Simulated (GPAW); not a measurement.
## NiS: optical spectrum from first principles

Aim: the dielectric function of NiS, and the optical constants that follow from it.

Method: DFT, PBE, plane-wave PAW (GPAW data sets), scalar-relativistic, RPA, optical limit, in GPAW 26.7.0.

## (1) Set-up

It takes space group P6_3mc (No. 186, hexagonal). Conventional cell: a = 3.446 Å, b = 3.446 Å, c = 5.405 Å, α = 90.00°, β = 90.00°, γ = 120.00°. Nearest to Ni lie 6 S at 2.33 to 2.48 Å. Nearest to S lie 6 Ni at 2.33 to 2.48 Å. Farther neighbours and most contacts between anions are not listed.

## (2) Ground state

First the ground state: is it a metal or has it a gap?

This step: DFT, PBE, plane-wave PAW (GPAW data sets), scalar-relativistic, ground state (GPAW 26.7.0).

File gs.py:

```python
from ase import Atoms
from ase.dft.bandgap import bandgap
from gpaw import GPAW, PW, FermiDirac

atoms = Atoms(['Ni', 'Ni', 'S', 'S'],
              cell=[[3.44560000, 0.00000000, 0.00000000],
                    [-1.72280000, 2.98397713, 0.00000000],
                    [0.00000000, 0.00000000, 5.40500000]],
              scaled_positions=[[0.00000000, 0.00000000, 0.50000000],
                                [0.00000000, 0.00000000, 0.00000000],
                                [0.66666667, 0.33333333, 0.77500000],
                                [0.33333333, 0.66666667, 0.27500000]],
              pbc=[True, True, True])
atoms.set_initial_magnetic_moments([1.0, 1.0, 0.0, 0.0])
atoms.calc = GPAW(mode=PW(400), xc='PBE', kpts={'size': (8, 8, 4), 'gamma': True},
                  occupations=FermiDirac(0.05), maxiter=150, txt='gs.txt')
print('energy (eV)', atoms.get_potential_energy())
print('Fermi level (eV)', atoms.calc.get_fermi_level())
print('valence electrons', atoms.calc.get_number_of_electrons())
print('gap (eV)', bandgap(atoms.calc, output=None)[0])
print('direct gap (eV)', bandgap(atoms.calc, direct=True, output=None)[0])
print('moments', atoms.get_magnetic_moments().round(3).tolist())
atoms.calc.write('gs.gpw')
```

On the command line:

```console
> OMP_NUM_THREADS=1 python gs.py
```

Numbers of over 12 decimals in the logs are rounded to 6 here.

Output:

```text
__  _  _
 | _ |_)|_||  |
 |__||  | ||/\| - 26.7.0

Versions:
  Python: 3.12.14
  ASE:    3.29.0
  Numpy:  2.5.5
  Scipy:  1.18.1
  Libxc:  7.0.0

Input parameters:
  mode=PW(ecut=400.0),
  kpts=MonkhorstPack(size=(8, 8, 4), gamma=True),
  maxiter=150,
  occupations=Occupations(name='fermi-dirac', width=0.05, fixmagmom=False),
  xc=XC(name='PBE')

Diagonalizing LCAO Hamiltonian
Converting LCAO to pw mode

            S

       NiS

       Ni

Atoms  # Å, Bohr magnetons
|   | symbol |         x |        y |        z |    initial magnetic moments |
| 0 |     Ni |  0.000000 | 0.000000 | 2.702500 | ( 0.0000,  0.0000,  1.0000) |
| 1 |     Ni |  0.000000 | 0.000000 | 0.000000 | ( 0.0000,  0.0000,  1.0000) |
| 2 |      S |  1.722800 | 0.994659 | 4.188875 | ( 0.0000,  0.0000,  0.0000) |
| 3 |      S | -0.000000 | 1.989318 | 1.486375 | ( 0.0000,  0.0000,  0.0000) |

Unit cell  # Å
| periodic |         x |        y |        z |  lengths |     angles |
|      yes |  3.445600 | 0.000000 | 0.000000 | 3.445600 |  90.000000 |
|      yes | -1.722800 | 2.983977 | 0.000000 | 3.445600 |  90.000000 |
|      yes |  0.000000 | 0.000000 | 5.405000 | 5.405000 | 120.000000 |

Number of symmetries: 6
Symmetry operations  # r_c * U_cc + t_c -> r_c
|   | kind |            matrix            |
| 0 |  σ   |  1, 1, 0,  0,-1, 0,  0, 0, 1 |
| 1 |  E   |  1, 0, 0,  0, 1, 0,  0, 0, 1 |
| 2 |  C3  |  0, 1, 0, -1,-1, 0,  0, 0, 1 |
| 3 |  σ   |  0,-1, 0, -1, 0, 0,  0, 0, 1 |
| 4 |  σ   | -1, 0, 0,  1, 1, 0,  0, 0, 1 |
| 5 |  C3  | -1,-1, 0,  1, 0, 0,  0, 0, 1 |

BZ-sampling:
  Number of BZ points: 256
  Number of IBZ points: 35

  Monkhorst-Pack size: [8, 8, 4]
  Monkhorst-Pack shift: [0.0625, 0.0625, 0.125]

K-points  # in reciprocal-cell coordinates
|     |                                coordinates |     weight |
|   0 | (  0.00000000,   0.00000000,   0.00000000) | 0.00390625 |
|   1 | (  0.00000000,   0.00000000,   0.25000000) | 0.00781250 |
|   2 | (  0.00000000,   0.00000000,   0.50000000) | 0.00390625 |
|   3 | (  0.12500000,   0.00000000,  -0.25000000) | 0.02343750 |
|   4 | (  0.12500000,   0.00000000,   0.00000000) | 0.02343750 |
|   5 | (  0.12500000,   0.00000000,   0.25000000) | 0.02343750 |
|   6 | (  0.12500000,   0.00000000,   0.50000000) | 0.02343750 |
|   7 | (  0.25000000,  -0.12500000,   0.00000000) | 0.02343750 |
|   8 | (  0.25000000,  -0.12500000,   0.25000000) | 0.04687500 |
|   9 | (  0.25000000,  -0.12500000,   0.50000000) | 0.02343750 |
| ... |                                            |            |
|  34 | (  0.50000000,   0.50000000,   0.50000000) | 0.01171875 |

Plane wave coefficients: 1025
Cutoff: 400.0 eV

Spin-components: 2 (collinear spins)
Bands:           32
Projectors:      22
Spin-degeneracy: 1
Datatype:        complex128

Parallelization:
  kpt:    1
  domain: 1
  band:   1

Density:
  Valence electrons: 44.0
  Components: 2
  Grid points: [16 16 25]
  Charge: 0.0  # |e|

Potential:
  Grid points: [16 16 25]

species:
  Ni:
    name:    Nickel
    id:
    Z:       28.0
    valence: 16
    core:    12
    charge:  0.0  # [|e|]
    compensation charges:
      type: gauss
      rc: 0.36  # [Å]
      lmax: 2
    cutoffs:
      filter: 2.14  # [Å]
      core: 1.98  # [Å]
    projectors
    | kind |    occ | energy [eV] | rcut [Å] |
    |   4s |  2.000 |      -5.642 |    1.164 |
    |   3p |  6.000 |     -71.394 |    1.207 |
    |   4p |  0.000 |      -1.226 |    1.207 |
    |   3d |  8.000 |      -8.875 |    1.138 |
    |    s |        |      21.570 |    1.164 |
    |    d |        |      18.337 |    1.138 |

    Using partial waves for Ni as LCAO basis

  S:
    name:    Sulfur
    id:
    Z:       16.0
    valence: 6
    core:    10
    charge:  0.0  # [|e|]
    compensation charges:
      type: gauss
      rc: 0.24  # [Å]
      lmax: 2
    cutoffs:
      filter: 1.77  # [Å]
      core: 1.66  # [Å]
    projectors
    | kind |    occ | energy [eV] | rcut [Å] |
    |   3s |  2.000 |     -17.254 |    0.974 |
    |   3p |  4.000 |      -7.008 |    0.979 |
    |    s |        |       9.957 |    0.974 |
    |    p |        |      20.203 |    0.979 |
    |    d |        |       0.000 |    0.900 |

    Using partial waves for S as LCAO basis

Reference energy: -104451.236690  # eV

eigensolver:
  PPCG
  Converge bands: occupied
  niter=2

density mixing:
  MSR1-Mixer
  Pratt-step length: 0.05
  Maximum mixing coefficient: 0.75
  Old densities: 10
  SVD Regularization: 0.005
  Good broyden scale: 1.0
  Trust region scale: 1.0
  Backstep threshold: 4.0
  History deletion threshold: 6.0
  Fourier metric: weight=20.0, sigma=0.015

occupation numbers:
  Fermi-Dirac:
    width: 0.0500  # eV

poisson solver:
  ecut: 3200.0  # eV

xc functional:
  name: PBE with 2 nearest neighbor stencil

convergence criteria:
- Maximum [total energy] change in last 3 cyles: 0.0005 eV / valence electron
- Maximum integral of absolute [dens]ity change: 0.0001 electrons / valence electron
- Maximum integral of absolute [eigenst]ate change: 4e-08 eV^2 / valence electron
maximum number of iterations: 150

SCF iterations
|iter     |      energy | eigst |  dens |  magmom |
|iter:   1||  -24.471197 | +0.34 |       |  +2.0010|
|iter:   2||  -23.769909 | -1.50 | -1.01 |  +1.9304|
|iter:   3||  -23.375728 | -1.82 | -1.12 |  +1.6278|
|iter:   4||  -23.459878 | -3.08 | -1.40 |  +1.3292|
|iter:   5||  -23.515746 | -2.64 | -1.53 |  +0.8416|
|iter:   6||  -23.667388 | -2.79 | -1.99 |  +0.5580|
|iter:   7||  -23.536410 | -2.86 | -1.60 |  +0.5175|
|iter:   8||  -23.544851 | -3.63 | -2.06 |  +0.3010|
|iter:   9||  -23.551559c| -3.72 | -2.15 |  +0.1140|
|iter:  10||  -23.552849c| -4.19 | -2.59 |  +0.0310|
|iter:  11||  -23.552960c| -4.78 | -3.02 |  +0.0237|
|iter:  12||  -23.552965c| -5.25 | -3.16 |  +0.0153|
|iter:  13||  -23.552986c| -6.19 | -3.73 |  +0.0069|
|iter:  14||  -23.552991c| -6.78 | -4.03c|  +0.0027|
|iter:  15||  -23.552994c| -7.33 | -4.37c|  +0.0000|
|iter:  16||  -23.552993c| -8.39c| -4.67c|  -0.0002|

Converged in 16 steps
SCF loop duration: 52.291 s (3.268 s/step)
Energy contributions relative to reference atoms: (reference = -104451.236690)

Energy contributions:
  Kinetic:          26.252574
  Coulomb:         -21.051154
  Zero:              0.319528
  External:          0.000000
  Xc:              -29.062771
  Entropy:          -0.022339
  Spinorbit:         0.000000
  ----------------------------
  Free energy:     -23.564163
  Extrapolated:    -23.552993

dipole moment: (-6.932628, -12.007666, -10.437145)  # |e|*Ang

Total magnetic moment: (0.000000, 0.000000, -0.000229)

Local magnetic moments
|        x |        y |         z |
| 0.000000 | 0.000000 | -0.004397 |  # Ni   0
| 0.000000 | 0.000000 |  0.004258 |  # Ni   1
| 0.000000 | 0.000000 |  0.000101 |  # S    2
| 0.000000 | 0.000000 | -0.000160 |  # S    3

Fermi level: 8.334
Eigenvalues  # (at kpt = [0.000, 0.000, 0.000])
| band index |      eig [eV] | occ [0-1] |      eig [eV] | occ [0-1] |
|          0 |       -55.447 |     1.000 |       -55.447 |     1.000 |
|        ... |               |           |               |           |
|         14 |         5.965 |     1.000 |         5.965 |     1.000 |
|         15 |         5.965 |     1.000 |         5.965 |     1.000 |
|         16 |         6.847 |     1.000 |         6.847 |     1.000 |
|         17 |         6.848 |     1.000 |         6.848 |     1.000 |
|         18 |         7.130 |     1.000 |         7.129 |     1.000 |
|         19 |         7.130 |     1.000 |         7.130 |     1.000 |
|         20 |         7.439 |     1.000 |         7.439 |     1.000 |
|         21 |         7.905 |     1.000 |         7.905 |     1.000 |
|         22 |         9.867 |     0.000 |         9.867 |     0.000 |
|         23 |         9.867 |     0.000 |         9.867 |     0.000 |
|         24 |        12.010 |     0.000 |        12.010 |     0.000 |
|         25 |        12.338 |     0.000 |        12.338 |     0.000 |
|         26 |        15.051 |     0.000 |        15.051 |     0.000 |
|         27 |        15.051 |     0.000 |        15.051 |     0.000 |
|         28 |        18.161 |     0.000 |        18.161 |     0.000 |
|         29 |        18.496 |     0.000 |        18.496 |     0.000 |
|        ... |               |           |               |           |
|         31 |        19.280 |     0.000 |        19.280 |     0.000 |

No gap
No difference between direct/indirect transitions

--- standard output ---
energy (eV) -23.552993
Fermi level (eV) 8.333842
valence electrons 44.0
gap (eV) 0.0
direct gap (eV) 0.0
moments [-0.004, 0.004, 0.0, -0.0]
```

Wall time 56 s (1 thread of Arm Neoverse V2, shared host); peak memory 0.18 GiB.

This step gave:

```
energy       : -23.55 eV
Fermi energy : 8.334 eV
electrons    : 44
site moments : -0.004, 0.004, 0, 0 μB
```

There are states at the Fermi level within the smearing, so the occupations stay smeared and the carriers get a Drude term.

## (3) Bands for the response

At the fixed density, many empty bands are solved on the mesh of the response, since the spectrum sums over them.

This step: DFT, PBE, plane-wave PAW (GPAW data sets), scalar-relativistic, bands at fixed density (GPAW 26.7.0).

File nscf.py:

```python
from ase.dft.bandgap import bandgap
from gpaw import GPAW, FermiDirac

calc = GPAW('gs.gpw').fixed_density(kpts={'size': (12, 12, 6), 'gamma': True}, nbands=56, convergence={'bands': 50},
                                    occupations=FermiDirac(0.05), txt='nscf.txt')
print('gap (eV)', bandgap(calc, output=None)[0])
print('direct gap (eV)', bandgap(calc, direct=True, output=None)[0])
print('top band over the Fermi level (eV)', min(calc.get_eigenvalues(kpt=k)[49] for k in range(len(calc.get_ibz_k_points()))) - calc.get_fermi_level())
calc.write('full.gpw', mode='all')
```

On the command line:

```console
> OMP_NUM_THREADS=1 python nscf.py
```

Output:

```text
Diagonalizing LCAO Hamiltonian
Converting LCAO to pw mode
convergence criteria:
- Maximum integral of absolute [eigenst]ate change: 4e-08 eV^2 / valence electron
maximum number of iterations: 150

SCF iterations
|iter     |      energy | eigst |  dens |  magmom |
|iter:   1||             | +3.03 |       |  -0.0002|
|iter:   2||             | +2.22 |       |  -0.0002|
|iter:   3||             | +1.34 |       |  -0.0002|
|iter:   4||             | +0.23 |       |  -0.0002|
|iter:   5||             | -0.70 |       |  -0.0002|
|iter:   6||             | -1.71 |       |  -0.0002|
|iter:   7||             | -2.64 |       |  -0.0002|
|iter:   8||             | -3.61 |       |  -0.0002|
|iter:   9||             | -4.53 |       |  -0.0002|
|iter:  10||             | -5.45 |       |  -0.0002|
|iter:  11||             | -6.31 |       |  -0.0002|
|iter:  12||             | -7.07 |       |  -0.0002|
|iter:  13||             | -7.58c|       |  -0.0002|
SCF steps: 13
  __  _  _
 | _ |_)|_||  |
 |__||  | ||/\| - 26.7.0

Versions:
  Python: 3.12.14
  ASE:    3.29.0
  Numpy:  2.5.5
  Scipy:  1.18.1
  Libxc:  7.0.0

Input parameters:
  mode=PW(ecut=400.0),
  convergence={'bands': 50},
  gpts=array([16, 16, 25]),
  kpts=MonkhorstPack(size=(12, 12, 6), gamma=True),
  maxiter=150,
  nbands=56,
  occupations=Occupations(name='fermi-dirac', width=0.05, fixmagmom=False),
  parallel={},
  xc=XC(name='PBE')

--- standard output ---
gap (eV) 0.0
direct gap (eV) 0.0
top band over the Fermi level (eV) 25.882041
```

It took 3.4 min on 1 thread; peak memory 0.37 GiB.

(Continued in part 2 of 2.)

[Machine, clock and banner lines and Python warnings are left out of the logs.]

[Logs are printed without paths, hosts, clocks, repeated set-up lines and the standing remarks that a program may print on its own settings, such as how far it seeks lower states.]

[Hosts, paths, dates, database ids (printed as entryN), source tags and the programs' standing remarks are cut or masked in the printed files.]
